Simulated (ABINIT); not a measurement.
## Zero-point renormalisation of the gap of BaS by perturbation theory

Wanted: Fan–Migdal and Debye–Waller terms at the band edges of BaS, and their convergence with the wavevector mesh.

Program: ABINIT 10.8.3. Level of theory: DFT LDA, scalar-relativistic, plane waves, PseudoDojo norm-conserving pseudopotentials. Results are calculated unless marked as measured.

## (1) The starting structure

It takes space group Fm-3m (No. 225, cubic). Conventional cell: a = 6.388 Å, b = 6.388 Å, c = 6.388 Å, α = 90.00°, β = 90.00°, γ = 90.00°. Ba has 6 S at 3.19 Å nearest. S has 6 Ba at 3.19 Å nearest. Farther neighbours and most contacts between anions are not listed.

## (2) Relaxing the structure

Band edges move by tens of meV for each per cent of volume, so cell and ions are relaxed before anything is read from the bands.

File relax.abi:

```
# relaxation
ionmov 2
optcell 2
ecutsm 0.5
dilatmx 1.08
ntime 40
tolmxf 2.0d-06
tolvrs 1.0d-14
prtwf 0
prtden 0
chksymtnons 0

# basis, mesh and filling
ecut 28.5
ngkpt 6 6 6
nshiftk 1
shiftk 0.0 0.0 0.0
istwfk *1
occopt 1
nband 8
nstep 100
diemac 9.0
prtebands 0
prtgsr 0

# cell and atoms
acell 3*1.0 Angstrom
rprim 
    -3.19375 0.0 3.19375
    0.0 3.19375 3.19375
    -3.19375 3.19375 0.0
ntypat 2
znucl 56 16
natom 2
typat 1 2
xred 
    0.0 0.0 0.0
    0.5 0.5 0.5
pp_dirpath "./pseudo"
pseudos "Ba.upf, S.upf"
```

Command:

```sh
> OMP_NUM_THREADS=1 mpirun -n 4 abinit relax.abi > relax.log
```

Numbers of over 12 decimals in the logs are rounded to 6 here.

The log of the run:

```text
- input  file    -> relax.abi
- output file    -> relax.abo
- root for input  files -> relaxi
- root for output files -> relaxo

 Symmetries : space group Fm -3 m (#225); Bravais cF (face-center cubic)
================================================================================
 Values of the parameters that define the memory need of the present run
     intxc =       0    ionmov =       2      iscf =       7    lmnmax =       6
[...]
0.01389    0.11111    0.11111    0.05556
           xangst      0.0000000000E+00  0.0000000000E+00  0.0000000000E+00
[...]
xcart      0.0000000000E+00  0.0000000000E+00  0.0000000000E+00
                      -5.9387355338E+00  5.9387355338E+00  5.9387355338E+00
             xred      0.0000000000E+00  0.0000000000E+00  0.0000000000E+00
                       5.0000000000E-01  5.0000000000E-01  5.0000000000E-01
            znucl       56.00000   16.00000

================================================================================
[key lines of the parts left out:]
pressure_GPa:  -4.3804E-05
Total energy (etotal) [Ha]= -3.93850100002578E+01
```

Run time: 36 s. Hardware: 4 MPI ranks of Arm Neoverse N1, shared host; peak memory 0.09 GiB.

Step by step:

| step | energy less that of the first step (eV) | largest force (eV/Å) | volume (Å³) |
| --- | --- | --- | --- |
| 1 | 0.0000 | 0.0000 | 65.15 |
| 2 | -0.0056 | 0.0000 | 64.72 |
| 3 | -0.0219 | 0.0000 | 61.88 |
| 4 | -0.0220 | 0.0000 | 62.09 |
| 5 | -0.0220 | 0.0000 | 62.07 |

```
conventional cell, symmetrised  before  after  change
                         a (Å)   6.388  6.285  -1.6 %
                         b (Å)   6.388  6.285  -1.6 %
                         c (Å)   6.388  6.285  -1.6 %
              volume (Å³/atom)   32.58  31.04  -4.7 %
```

The relaxed structure:

```xyz
2
Lattice="-3.1426 0.0000 3.1426 0.0000 3.1426 3.1426 -3.1426 3.1426 0.0000" Properties=species:S:1:pos:R:3 pbc="T T T"
Ba    0.0000    0.0000    0.0000
S    -3.1426    3.1426    3.1426
```

This step gave:

| Quantity | Value |
| --- | --- |
| free energy | -1071.7207 eV |
| volume per atom | 31.04 Å³ |
| pressure | -4.38e-5 GPa |

The cell shrank by 4.7 % in volume.

## (3) Ground state

The ground state, with its potential written out for the Sternheimer part of the self-energy.

File gs.abi:

```
# ground state
tolvrs 1.0d-16
prtden 1
prtwf 1

# basis, mesh and filling
ecut 28.5
ngkpt 8 8 8
nshiftk 1
shiftk 0.0 0.0 0.0
istwfk *1
occopt 1
nband 8
nstep 100
diemac 9.0
prtebands 0
prtgsr 0

# cell and atoms
acell 3*1.0 Angstrom
rprim 
    -3.142643506 0.0 3.142643506
    0.0 3.142643506 3.142643506
    -3.142643506 3.142643506 0.0
ntypat 2
znucl 56 16
natom 2
typat 1 2
xred 
    0.0 0.0 0.0
    0.5 0.5 0.5
pp_dirpath "./pseudo"
pseudos "Ba.upf, S.upf"

prtpot 1
```

Command:

```sh
> OMP_NUM_THREADS=1 mpirun -n 4 abinit gs.abi > gs.log
```

The log of the run:

```text
- input  file    -> gs.abi
- output file    -> gs.abo
- root for input  files -> gsi
- root for output files -> gso

 Symmetries : space group Fm -3 m (#225); Bravais cF (face-center cubic)
================================================================================
 Values of the parameters that define the memory need of the present run
     intxc =       0    ionmov =       0      iscf =       7    lmnmax =       6
     lnmax =       6     mgfft =      45  mpssoang =       3    mqgrid =    3001
[...]
0.04688    0.09375    0.04688    0.02344    0.01172
           xangst      0.0000000000E+00  0.0000000000E+00  0.0000000000E+00
[...]
xcart      0.0000000000E+00  0.0000000000E+00  0.0000000000E+00
                      -5.9387355377E+00  5.9387355377E+00  5.9387355377E+00
             xred      0.0000000000E+00  0.0000000000E+00  0.0000000000E+00
                       5.0000000000E-01  5.0000000000E-01  5.0000000000E-01
            znucl       56.00000   16.00000

================================================================================
[key lines of the parts left out:]
pressure_GPa:  -6.5040E-03
```

Run time: 19 s. Hardware: 4 MPI ranks; peak memory 0.09 GiB; 77 s of CPU time.

This step gave:

| Item | Value |
| --- | --- |
| free energy | -1071.7210 eV |
| pressure | -0.006504 GPa |

The run ends at a pressure of -0.01 GPa.

## (4) Linear response on the coarse mesh

Phonons and first-order potentials on the 4×4×4 mesh, with the field response for the long-range dipole terms.

File dfpt.abi:

```
ndtset 9

# common to the responses
getwfk_filepath "gso_WFK"
nqpt 1
kptopt 3
rfphon 1
rfatpol 1 2
rfdir 1 1 1
tolvrs 1.0d-08
prtpot 1
prtwf 0
prepgkk 0

# d/dk
qpt1 0.0 0.0 0.0
kptopt1 2
rfphon1 0
rfelfd1 2
iscf1 -3
tolvrs1 0.0
tolwfr1 1.0d-18
prtwf1 1
prtpot1 0

# zone centre: displacements and field
qpt2 0.0 0.0 0.0
kptopt2 2
rfelfd2 3
getddk2 1

# the other wavevectors
qpt3 0.25 0.0 0.0
qpt4 0.5 0.0 0.0
qpt5 0.25 0.25 0.0
qpt6 0.5 0.25 0.0
qpt7 -0.25 0.25 0.0
qpt8 0.5 0.5 0.0
qpt9 -0.25 0.5 0.25
getwfq_filepath3 "gso_WFK"
getwfq_filepath4 "gso_WFK"
getwfq_filepath5 "gso_WFK"
getwfq_filepath6 "gso_WFK"
getwfq_filepath7 "gso_WFK"
getwfq_filepath8 "gso_WFK"
getwfq_filepath9 "gso_WFK"

# basis, mesh and filling
ecut 28.5
ngkpt 8 8 8
nshiftk 1
shiftk 0.0 0.0 0.0
istwfk *1
occopt 1
nband 8
nstep 100
diemac 9.0
prtebands 0
prtgsr 0

# cell and atoms
acell 3*1.0 Angstrom
rprim 
    -3.142643506 0.0 3.142643506
    0.0 3.142643506 3.142643506
    -3.142643506 3.142643506 0.0
ntypat 2
znucl 56 16
natom 2
typat 1 2
xred 
    0.0 0.0 0.0
    0.5 0.5 0.5
pp_dirpath "./pseudo"
pseudos "Ba.upf, S.upf"
```

Command:

```sh
> OMP_NUM_THREADS=1 mpirun -n 4 abinit dfpt.abi > dfpt.log
```

The log of the run:

```text
- input  file    -> dfpt.abi
- output file    -> dfpt.abo
- root for input  files -> dfpti
- root for output files -> dfpto

 DATASET    1 : space group Fm -3 m (#225); Bravais cF (face-center cubic)
================================================================================
 Values of the parameters that define the memory need for DATASET  1 (RF).
     intxc =       0      iscf =      -3    lmnmax =       6     lnmax =       6
     mgfft =      45  mpssoang =       3    mqgrid =    3001     natom =       2
[...]
[...]
                       outvars : Printing only first  50 k-points.
           xangst      0.0000000000E+00  0.0000000000E+00  0.0000000000E+00
[...]
xcart      0.0000000000E+00  0.0000000000E+00  0.0000000000E+00
                      -5.9387355377E+00  5.9387355377E+00  5.9387355377E+00
             xred      0.0000000000E+00  0.0000000000E+00  0.0000000000E+00
                       5.0000000000E-01  5.0000000000E-01  5.0000000000E-01
            znucl       56.00000   16.00000

================================================================================
```

Wall time 1.7 h (4 MPI ranks); peak memory 0.26 GiB; 6.6 h of CPU time.

ε∞:

```
5.20 0.00 0.00
0.00 5.20 0.00
0.00 0.00 5.20
```

The ε∞ is isotropic, 5.20.

## (5) Bands for the sum, k-mesh 4×4×4

The sum over wavevectors needs wavefunctions at k + q, with a few empty bands.

File nscf4_18.abi:

```
# bands on the mesh of the sum
iscf -2
getden_filepath "gso_DEN"
tolwfr 1.0d-16
nbdbuf 4
prtwf 1

# basis, mesh and filling
ecut 28.5
ngkpt 4 4 4
nshiftk 1
shiftk 0.0 0.0 0.0
istwfk *1
occopt 1
nband 22
nstep 100
diemac 9.0
prtebands 0
prtgsr 0

# cell and atoms
acell 3*1.0 Angstrom
rprim 
    -3.142643506 0.0 3.142643506
    0.0 3.142643506 3.142643506
    -3.142643506 3.142643506 0.0
ntypat 2
znucl 56 16
natom 2
typat 1 2
xred 
    0.0 0.0 0.0
    0.5 0.5 0.5
pp_dirpath "./pseudo"
pseudos "Ba.upf, S.upf"
```

Command:

```sh
> OMP_NUM_THREADS=1 mpirun -n 4 abinit nscf4_18.abi > nscf4_18.log
```

The log of the run:

```text
- input  file    -> nscf4_18.abi
- output file    -> nscf4_18.abo
- root for input  files -> nscf4_18i
- root for output files -> nscf4_18o

 Symmetries : space group Fm -3 m (#225); Bravais cF (face-center cubic)
================================================================================
 Values of the parameters that define the memory need of the present run
     intxc =       0    ionmov =       0      iscf =      -2    lmnmax =       6
     lnmax =       6     mgfft =      45  mpssoang =       3    mqgrid =    3001
[...]
typat      1  2
              wtk        0.01563    0.12500    0.06250    0.09375    0.37500    0.18750
                         0.04688    0.09375
           xangst      0.0000000000E+00  0.0000000000E+00  0.0000000000E+00
[...]
xcart      0.0000000000E+00  0.0000000000E+00  0.0000000000E+00
                      -5.9387355377E+00  5.9387355377E+00  5.9387355377E+00
             xred      0.0000000000E+00  0.0000000000E+00  0.0000000000E+00
                       5.0000000000E-01  5.0000000000E-01  5.0000000000E-01
            znucl       56.00000   16.00000

================================================================================
```

Wall time 10 s (4 MPI ranks); peak memory 0.07 GiB.

This step gave:

```
gap on the mesh of this run : 1.861 eV
```

## (6) Self-energy, k-mesh 4×4×4, fine mesh 4×4×4

The Fan–Migdal and Debye–Waller terms at the band edges. High empty bands enter by the Sternheimer equation, and the divergence of polar coupling at the zone centre is integrated analytically.

File eph_q4.abi:

```
# electron-phonon self-energy
optdriver 7
eph_task 4
getddb_filepath "merged_DDB"
getdvdb_filepath "merged_DVDB"
getwfk_filepath "nscf4_18o_WFK"
getpot_filepath "gso_POT"
ddb_ngqpt 4 4 4
eph_ngqpt_fine 4 4 4
eph_stern 1
eph_intmeth 1
zcut 0.01 eV
tmesh 0.0 100.0 9
gw_qprange 0
symsigma 1
eph_frohl_ntheta 12
nfreqsp 241
freqspmax 2.4 eV
prtphdos 0
mixprec 1
boxcutmin 1.1
tolwfr 1.0d-14

# basis, mesh and filling
ecut 28.5
ngkpt 4 4 4
nshiftk 1
shiftk 0.0 0.0 0.0
istwfk *1
occopt 1
nband 18
nstep 100
diemac 9.0
prtebands 0
prtgsr 0

# cell and atoms
acell 3*1.0 Angstrom
rprim 
    -3.142643506 0.0 3.142643506
    0.0 3.142643506 3.142643506
    -3.142643506 3.142643506 0.0
ntypat 2
znucl 56 16
natom 2
typat 1 2
xred 
    0.0 0.0 0.0
    0.5 0.5 0.5
pp_dirpath "./pseudo"
pseudos "Ba.upf, S.upf"
```

File mrgddb.in:

```
merged_DDB
merged
8
dfpto_DS2_DDB
dfpto_DS3_DDB
dfpto_DS4_DDB
dfpto_DS5_DDB
dfpto_DS6_DDB
dfpto_DS7_DDB
dfpto_DS8_DDB
dfpto_DS9_DDB
```

File mrgdv.in:

```
merged_DVDB
merged
28
dfpto_DS2_POT1
dfpto_DS2_POT4
dfpto_DS3_POT1
dfpto_DS3_POT2
dfpto_DS3_POT4
dfpto_DS3_POT5
dfpto_DS4_POT1
dfpto_DS4_POT2
dfpto_DS4_POT4
dfpto_DS4_POT5
dfpto_DS5_POT1
dfpto_DS5_POT4
dfpto_DS6_POT1
dfpto_DS6_POT2
dfpto_DS6_POT3
dfpto_DS6_POT4
dfpto_DS6_POT5
dfpto_DS6_POT6
dfpto_DS7_POT1
dfpto_DS7_POT3
dfpto_DS7_POT4
dfpto_DS7_POT6
dfpto_DS8_POT1
dfpto_DS8_POT4
dfpto_DS9_POT1
dfpto_DS9_POT2
dfpto_DS9_POT4
dfpto_DS9_POT5
```

Command:

```sh
> OMP_NUM_THREADS=1 mpirun -n 4 abinit eph_q4.abi > eph_q4.log
```

The log of the run:

```text
- input  file    -> eph_q4.abi
- output file    -> eph_q4.abo
- root for input  files -> eph_q4i
- root for output files -> eph_q4o

 Symmetries : space group Fm -3 m (#225); Bravais cF (face-center cubic)
================================================================================
 Values of the parameters that define the memory need of the present run
     intxc =       0    ionmov =       0      iscf =       7    lmnmax =       6
     lnmax =       6     mgfft =      24  mpssoang =       3    mqgrid =    3001
[...]
tolwfr      1.00000000E-14
            tmesh      0.00000000E+00  1.00000000E+02  9.00000000E+00
            typat      1  2
           xangst      0.0000000000E+00  0.0000000000E+00  0.0000000000E+00
[...]
xcart      0.0000000000E+00  0.0000000000E+00  0.0000000000E+00
                      -5.9387355377E+00  5.9387355377E+00  5.9387355377E+00
             xred      0.0000000000E+00  0.0000000000E+00  0.0000000000E+00
                       5.0000000000E-01  5.0000000000E-01  5.0000000000E-01
             zcut      3.67493222E-04 Hartree
            znucl       56.00000   16.00000

================================================================================
```

It took 9.4 s on 4 MPI ranks; peak memory 0.09 GiB; 37 s of CPU time.

Bands 1 to 8 are filled; E_QP and Z are left blank where the level sits near a pole and the linearised equation fails. Self energy, by row:

```
T (K)   k1   k2  k3  band  E_KS (eV)  E_QP (eV)  E_QP - E_KS (eV)  Re Sigma(E_KS) (eV)  Im Sigma(E_KS) (eV)      Z  Fan-Migdal (eV)  Debye-Waller (eV)
    0    0    0   0     6      3.868      4.014             0.146                0.157               -0.001  0.931             -0.2              0.357
    0    0    0   0     7      3.868      4.014             0.146                0.157               -0.001  0.931             -0.2              0.357
    0    0    0   0     8      3.868      4.014             0.146                0.157               -0.001  0.931             -0.2              0.357
    0    0    0   0     9      7.434      7.278            -0.156                -0.16                    0  0.974           -0.353              0.193
  300    0    0   0     6      3.868      4.021             0.153                0.189               -0.002  0.813           -0.921               1.11
  300    0    0   0     7      3.868      4.021             0.153                0.189               -0.002  0.813           -0.921               1.11
  300    0    0   0     8      3.868      4.021             0.153                0.189               -0.002  0.813           -0.921               1.11
  300    0    0   0     9      7.434      7.244             -0.19               -0.207               -0.001  0.914           -0.892              0.684
  600    0    0   0     6      3.868       4.03             0.162                0.236               -0.005  0.685           -1.914               2.15
  600    0    0   0     7      3.868       4.03             0.162                0.236               -0.005  0.685           -1.914               2.15
  600    0    0   0     8      3.868       4.03             0.162                0.236               -0.005  0.685           -1.914               2.15
  600    0    0   0     9      7.434      7.203            -0.231               -0.273               -0.002  0.846           -1.607              1.334
    0  0.5  0.5   0     7      3.768      3.908              0.14                0.158               -0.001  0.886           -0.194              0.352
    0  0.5  0.5   0     8      3.768      3.908              0.14                0.158               -0.001  0.886           -0.194              0.352
    0  0.5  0.5   0     9       5.73      5.602            -0.128                -0.13                    0  0.979           -0.142              0.012
  300  0.5  0.5   0     7      3.768      3.892             0.123                0.198               -0.006  0.625           -0.939              1.137
  300  0.5  0.5   0     8      3.768      3.892             0.123                0.198               -0.006  0.625           -0.939              1.137
  300  0.5  0.5   0     9       5.73      5.628            -0.102               -0.109               -0.001  0.936           -0.144              0.035
  600  0.5  0.5   0     7      3.768          -                 -                0.256               -0.014      -           -1.951              2.207
  600  0.5  0.5   0     8      3.768          -                 -                0.256               -0.014      -           -1.951              2.207
  600  0.5  0.5   0     9       5.73      5.658            -0.071               -0.081               -0.001  0.883           -0.148              0.067
```

Non-adiabatic Allen-Heine-Cardona theory, fixed cell. Shift of the fundamental gap, on the mass shell against temperature:

```csv
temperature (K),"shift of the fundamental gap, on the mass shell (meV)"
0,-287
100,-287
200,-292
300,-298
400,-304
500,-310
600,-317
700,-323
800,-331
```

## (7) The electron–phonon self-energy, k-mesh 8×8×8, fine mesh 8×8×8

A denser mesh for the sum, with the potentials interpolated from the coarse one.

eph_q8.abi, as its differences from eph_q4.abi of step 6:

```diff
@@ -5,6 +5,6 @@
 getdvdb_filepath "merged_DVDB"
-getwfk_filepath "nscf4_18o_WFK"
+getwfk_filepath "nscf8_18o_WFK"
 getpot_filepath "gso_POT"
 ddb_ngqpt 4 4 4
-eph_ngqpt_fine 4 4 4
+eph_ngqpt_fine 8 8 8
 eph_stern 1
@@ -25,3 +25,3 @@
 ecut 28.5
-ngkpt 4 4 4
+ngkpt 8 8 8
 nshiftk 1
```

Command:

```sh
> OMP_NUM_THREADS=1 mpirun -n 4 abinit eph_q8.abi > eph_q8.log
```

The log of the run:

```text
- input  file    -> eph_q8.abi
- output file    -> eph_q8.abo
- root for input  files -> eph_q8i
- root for output files -> eph_q8o

 Symmetries : space group Fm -3 m (#225); Bravais cF (face-center cubic)
================================================================================
 Values of the parameters that define the memory need of the present run
     intxc =       0    ionmov =       0      iscf =       7    lmnmax =       6
     lnmax =       6     mgfft =      24  mpssoang =       3    mqgrid =    3001
[...]
tolwfr      1.00000000E-14
            tmesh      0.00000000E+00  1.00000000E+02  9.00000000E+00
            typat      1  2
           xangst      0.0000000000E+00  0.0000000000E+00  0.0000000000E+00
[...]
xcart      0.0000000000E+00  0.0000000000E+00  0.0000000000E+00
                      -5.9387355377E+00  5.9387355377E+00  5.9387355377E+00
             xred      0.0000000000E+00  0.0000000000E+00  0.0000000000E+00
                       5.0000000000E-01  5.0000000000E-01  5.0000000000E-01
             zcut      3.67493222E-04 Hartree
            znucl       56.00000   16.00000

================================================================================
```

Run time: 26 s. Hardware: 4 MPI ranks; peak memory 0.1 GiB.

Bands 1 to 8 are filled; E_QP and Z are left blank where the level sits near a pole and the linearised equation fails. Self energy, by row:

| T (K) | k1 | k2 | k3 | band | E_KS (eV) | E_QP (eV) | E_QP - E_KS (eV) | Re Sigma(E_KS) (eV) | Im Sigma(E_KS) (eV) | Z | Fan-Migdal (eV) | Debye-Waller (eV) |
| --- | --- | --- | --- | --- | --- | --- | --- | --- | --- | --- | --- | --- |
| 0 | 0 | 0 | 0 | 6 | 3.868 | 3.955 | 0.087 | 0.1 | -0.001 | 0.874 | -0.262 | 0.362 |
| 0 | 0 | 0 | 0 | 7 | 3.868 | 3.955 | 0.087 | 0.1 | -0.001 | 0.874 | -0.262 | 0.362 |
| 0 | 0 | 0 | 0 | 8 | 3.868 | 3.955 | 0.087 | 0.1 | -0.001 | 0.874 | -0.262 | 0.362 |
| 0 | 0 | 0 | 0 | 9 | 7.434 | 7.345 | -0.089 | -0.097 | -0.001 | 0.924 | -0.293 | 0.196 |
| 300 | 0 | 0 | 0 | 6 | 3.868 | 3.967 | 0.099 | 0.145 | -0.005 | 0.687 | -1.034 | 1.179 |
| 300 | 0 | 0 | 0 | 7 | 3.868 | 3.967 | 0.099 | 0.145 | -0.005 | 0.687 | -1.034 | 1.179 |
| 300 | 0 | 0 | 0 | 8 | 3.868 | 3.967 | 0.099 | 0.145 | -0.005 | 0.687 | -1.034 | 1.179 |
| 300 | 0 | 0 | 0 | 9 | 7.434 | 7.318 | -0.116 | -0.153 | -0.003 | 0.761 | -0.885 | 0.732 |
| 600 | 0 | 0 | 0 | 6 | 3.868 | 3.979 | 0.111 | 0.217 | -0.01 | 0.51 | -2.072 | 2.289 |
| 600 | 0 | 0 | 0 | 7 | 3.868 | 3.979 | 0.111 | 0.217 | -0.01 | 0.51 | -2.072 | 2.289 |
| 600 | 0 | 0 | 0 | 8 | 3.868 | 3.979 | 0.111 | 0.217 | -0.01 | 0.51 | -2.072 | 2.289 |
| 600 | 0 | 0 | 0 | 9 | 7.434 | 7.29 | -0.144 | -0.232 | -0.006 | 0.62 | -1.662 | 1.43 |
| 0 | 0.5 | 0.5 | 0 | 7 | 3.768 | 3.863 | 0.095 | 0.1 | -0.004 | 0.95 | -0.257 | 0.357 |
| 0 | 0.5 | 0.5 | 0 | 8 | 3.768 | 3.863 | 0.095 | 0.1 | -0.004 | 0.95 | -0.257 | 0.357 |
| 0 | 0.5 | 0.5 | 0 | 9 | 5.73 | 5.663 | -0.066 | -0.069 | 0 | 0.96 | -0.081 | 0.012 |
| 300 | 0.5 | 0.5 | 0 | 7 | 3.768 | - | - | 0.147 | -0.022 | - | -1.064 | 1.211 |
| 300 | 0.5 | 0.5 | 0 | 8 | 3.768 | - | - | 0.147 | -0.022 | - | -1.064 | 1.211 |
| 300 | 0.5 | 0.5 | 0 | 9 | 5.73 | 5.678 | -0.052 | -0.058 | -0.001 | 0.897 | -0.095 | 0.037 |
| 600 | 0.5 | 0.5 | 0 | 7 | 3.768 | - | - | 0.222 | -0.051 | - | -2.133 | 2.355 |
| 600 | 0.5 | 0.5 | 0 | 8 | 3.768 | - | - | 0.222 | -0.051 | - | -2.133 | 2.355 |
| 600 | 0.5 | 0.5 | 0 | 9 | 5.73 | 5.692 | -0.037 | -0.046 | -0.002 | 0.816 | -0.117 | 0.071 |

Non-adiabatic Allen-Heine-Cardona theory, fixed cell. Table of shift of the fundamental gap, on the mass shell by temperature:

```
temperature (K)  shift of the fundamental gap, on the mass shell (meV)
              0                                                   -169
            100                                                   -172
            200                                                   -185
            300                                                   -203
            400                                                   -222
            500                                                   -242
            600                                                   -263
            700                                                   -283
            800                                                   -304
```

On the mass shell the zero-point shift moves by +118 meV from the mesh before.

(Part 1 of 3 ends here.)

[Launcher and loader lines and one remark on files are left out of these logs.]

[Logs are printed without paths, hosts, clocks, repeated set-up lines and the standing remarks that a program may print on its own settings, such as how far it seeks lower states.]

[Hosts, paths, dates, database ids (printed as entryN), source tags and the programs' standing remarks are cut or masked in the printed files.]
